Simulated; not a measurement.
## Sensitivity of the G0W0 gap of KMgF3 (Pm-3m)

Aim: change settings of a G0W0 run on KMgF3 (Pm-3m) and see what moves.

Method: G0W0 on PBE, plane waves, PAW; PAW set soft_1.

This is a report of a sequence of runs, with most program output left out.

## Step 1: Starting point

The structure is cubic, space group Pm-3m (No. 221). The conventional cell has a = 3.986 Å, b = 3.986 Å, c = 3.986 Å, α = 90.00°, β = 90.00°, γ = 90.00°. Nearest to K lie 12 F at 2.82 Å. Nearest to Mg lie 6 F at 1.99 Å. Nearest to F lie 2 Mg at 1.99 Å and 4 K at 2.82 Å. Farther neighbours and most contacts between anions are not listed.

The cell and positions come from the Crystallography Open Database and are kept as given unless a step says otherwise.

## Step 2: The base run: 4×4×4 mesh, 143 empty bands, screening to 100 eV, PAW set soft_1 files

Now the one-shot GW correction: screening in the RPA, then the self-energy of the levels asked for. This step takes PAW set soft_1 files.

File input.yaml:

```yaml
crystal:
  lattice:
    - [3.9859, 0.0, 0.0]
    - [0.0, 3.9859, 0.0]
    - [0.0, 0.0, 3.9859]
  atoms:
    - { symbol: K, position: [0.5, 0.5, 0.5] }
    - { symbol: Mg, position: [0.0, 0.0, 0.0] }
    - { symbol: F, position: [0.5, 0.0, 0.0] }
    - { symbol: F, position: [0.0, 0.5, 0.0] }
    - { symbol: F, position: [0.0, 0.0, 0.5] }
kpoints:
  mp_grid: { grid: [4, 4, 4] }
hamiltonian:
  xc: pbe
  pseudopotentials: { kind: paw, paw: { folder: soft_1 } }
scf:
  occupations: { method: fixed }
gw:
  n_empty_bands: 143
  ecut_chi: 100
  qp_bands: [v2, c2]
  qp_kpoints: band_edges
  screening: { model: contour_deformation }
```

Launch:

```console
$ dft run input.yaml --threads 3 --pin off --max-ram 92160MiB --backend cuda --events-out ev --progress --plain --runs-dir out --devices 1 --max-vram 13GiB
```

The job ended after 11 s (1 × NVIDIA H100 80GB HBM3 (shared by 6 runs) with 3 threads of AMD EPYC 7R13 (Zen 3), shared host; peak memory 1 GiB).

This step gave:

```
bands summed                                 : 163
RPA ε∞ on this mesh (eigenvalues)            : 2.016, 2.016, 2.016
plane waves in the screening matrix          : 147
q-points in the mesh                         : 64
G0W0 gap on the mesh                         : 11.14 eV
k of the valence top                         : -0.5, -0.5, -0.5
k of the conduction bottom                   : 0, 0, 0
starting gap on the mesh                     : 7.334 eV
Z at the valence top                         : 0.8133
Z at the conduction bottom                   : 0.8916
least direct G0W0 gap on the computed points : 11.47 eV
```

The gap on the mesh goes from 7.33 eV to 11.14 eV, a correction of +3.81 eV. Between the two edge states, bare exchange in place of the xc potential would open the gap by 12.59 eV, and correlation takes back 8.78 eV.

## Step 3: Variant: potentials

Other atomic data (norm-conserving) test the pseudisation: the cutoff goes from 420 to 1320 eV, with the same valence electrons.

This step: G0W0 on PBE, plane waves, norm-conserving pseudopotentials.

Changes to input.yaml since step 2:

```diff
@@ -15,3 +15,3 @@
   xc: pbe
-  pseudopotentials: { kind: paw, paw: { folder: soft_1 } }
+  pseudopotentials: { kind: nc }
 scf:
```

Elapsed: 17 s, on 1 × NVIDIA H100 80GB HBM3 (shared by 6 runs) with 3 threads; peak memory 1.3 GiB; 19 s of CPU time.

The G0W0 gap on the mesh is 11.116 eV.

Against the base:

```tsv
setting	base	variant
files	PAW set soft_1	norm-conserving
```

```tsv
quantity	variant	base
starting gap on the mesh	7.314	7.334
G0W0 gap on the mesh	11.116	11.142
least direct G0W0 gap on the computed points	11.451	11.474
Z at the valence top	0.813	0.813
Z at the conduction bottom	0.891	0.892
```

## Step 4: Variant: potentials

This step: G0W0 on PBE, plane waves, PAW.

Changes to input.yaml since step 3:

```diff
@@ -15,3 +15,3 @@
   xc: pbe
-  pseudopotentials: { kind: nc }
+  pseudopotentials: { kind: paw, source: dft }
 scf:
```

The job ended after 15 s (1 × NVIDIA H100 80GB HBM3 (shared by 6 runs) with 3 threads; peak memory 1.2 GiB; 21 s of CPU time).

The G0W0 gap on the mesh is 11.134 eV.

Against the base:

```tsv
setting	base	variant
files	PAW set soft_1	hard PAW
```

```tsv
quantity	variant	base
starting gap on the mesh	7.324	7.334
G0W0 gap on the mesh	11.134	11.142
least direct G0W0 gap on the computed points	11.465	11.474
Z at the valence top	0.813	0.813
Z at the conduction bottom	0.892	0.892
```

## Step 5: Variant: frequency model

A plasmon pole stands in for the full frequency dependence of the screening; this run shows what that costs in accuracy.

This step: G0W0 on PBE, plane waves, PAW; PAW set soft_1.

Changes to input.yaml since step 4:

```diff
@@ -15,3 +15,3 @@
   xc: pbe
-  pseudopotentials: { kind: paw, source: dft }
+  pseudopotentials: { kind: paw, paw: { folder: soft_1 } }
 scf:
@@ -23,2 +23,2 @@
   qp_kpoints: band_edges
-  screening: { model: contour_deformation }
+  screening: { model: godby_needs }
```

The job ended after 12 s (1 × NVIDIA H100 80GB HBM3 (shared by 6 runs) with 3 threads; peak memory 1.1 GiB; 17 s of CPU time).

The G0W0 gap on the mesh is 11.162 eV.

Against the base:

```tsv
setting	base	variant
frequency model	contour deformation	plasmon pole
```

```tsv
quantity	variant	base
starting gap on the mesh	7.334	7.334
G0W0 gap on the mesh	11.162	11.142
least direct G0W0 gap on the computed points	11.496	11.474
Z at the valence top	0.824	0.813
Z at the conduction bottom	0.896	0.892
```

## Step 6: Results

```json
{
  "base": "11.14 eV, 11 s",
  "potentials": "11.13 eV, 15 s",
  "frequency model": "11.16 eV, 12 s"
}
```

In words: Potentials: the gap moves by −0.03 eV (the plane-wave cutoff goes from 420 to 1320 eV). Potentials: the gap moves by −0.01 eV (the plane-wave cutoff goes from 420 to 1050 eV). Frequency model: the gap moves by +0.02 eV. All runs here use a coarse mesh and modest cutoffs; they test settings and are not final values. The 4×4×4 mesh is coarse for this cell (its supercell is 16 Å along the shortest edge). The RPA ε∞ on it, from the PBE start, is 2.02; such meshes misread the long-range screening, most where the gap is narrow. This is the ideal cubic cell; many perovskites, halides above all, are cubic only on average, and local tilts or off-centring can widen the gap.

[Paths, hosts, dates, memory and timing lines, banners, echoed tables and standing remarks are left out of the program output.]

[Logs are printed without paths, hosts, clocks, repeated set-up lines and the standing remarks that a program may print on its own settings, such as how far it seeks lower states.]

[Runs of the session that timed out or met a known fault of the program may be left out.]

[Cells called generated may have been cut or substituted from an entry of the Crystallography Open Database or the Materials Project.]

[Hosts, paths, dates, database ids (printed as entryN), source tags and the programs' standing remarks are cut or masked in the printed files.]
